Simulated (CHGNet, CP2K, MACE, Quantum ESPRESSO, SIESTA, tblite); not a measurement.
# Pressure against volume in I-4 (COD entry) Al2CdS4, size series (56 atoms), QE, PBE

The cell holds 56 atoms: 16 Al, 8 Cd and 32 S. Cell: a = 11.128 Å, b = 11.128 Å, c = 10.320 Å, α = 90.0°, β = 90.0°, γ = 90.0°. It derives from Al2CdS4 (I-4 (measured, COD)), repeated 2×2×1. I-4 (COD entry) Al2CdS4 (cell 5.564, 5.564, 10.32, 90, 90, 90), 2 x 2 x 1 conventional cells; every coordinate displaced by a Gaussian of 0.08 Å. Then the atoms were relaxed with MACE MP-0b3 medium in the fixed cell.

Calculated with Quantum ESPRESSO 7.5: PBE; plane waves, SSSP efficiency, 60/480 Ry; k-points Γ. The unchanged cell has V0 = 22.821 Å³ an atom and P0 = 0.969 GPa. It is scaled evenly, with fractional positions held.

```
volume (Å³/atom)  pressure (GPa)
          21.451           5.967
          22.136               ?
          23.505          -1.017
          24.190          -2.693
```

**Question.** Fit a second-order expansion in ln V to the rows given and interpolate to the withheld row.

**Working.**

To second order in u = ln(V/V0), P = P0 − B u + ½ B B′ u², with B the bulk modulus at V0 and B′ its pressure derivative. So v = (P − P0)/u is a line in u, with intercept −B and slope ½ B B′.

```
         u   v (GPa)
-0.0618754  -80.7752
 0.0295588  -67.1881
 0.0582689  -62.8517
```

With n = 3: mean u = 0.00865077, mean v = -70.2717, Σ(u − ū)² = 0.0078730, Σ(u − ū)(v − v̄) = 1.1734. Slope b = 1.1734 / 0.0078730 = 149.04; intercept a = v̄ − b ū = -71.561.

So B = 71.6 GPa and B′ = 2b/B = 4.2. At the withheld volume u = -0.03046, v = a + b u = -76.10 GPa, and P = P0 + u v.

Prediction at 22.136: 3.287 GPa. The run gave 3.26 GPa, so the fit is high by 0.027 GPa (0.84 % of the value).

B′ = 4.2 rests on three points. Among the rows given, the largest miss of the fit is at 24.190, by 0.0014 GPa (0.017 % of the range of the table).

Limits: Static cells at zero temperature, with the cell shape held.

Wall times in the study that this comes from, which may hold more runs than are used here (Al2CdS4, 56 atoms), on shared hosts:

| program | run | level | k-mesh | hardware | runs | wall time |
| --- | --- | --- | --- | --- | --- | --- |
| Quantum ESPRESSO's pw.x | SCF | PBE | 1×1×1 | 2 MPI ranks of Arm Neoverse V2 | 5 | 5.1 to 5.8 min each |

[Logs are printed without paths, hosts, clocks, repeated set-up lines and the standing remarks that a program may print on its own settings, such as how far it seeks lower states.]

[Hosts, paths, dates, database ids (printed as entryN), source tags and the programs' standing remarks are cut or masked in the printed files.]
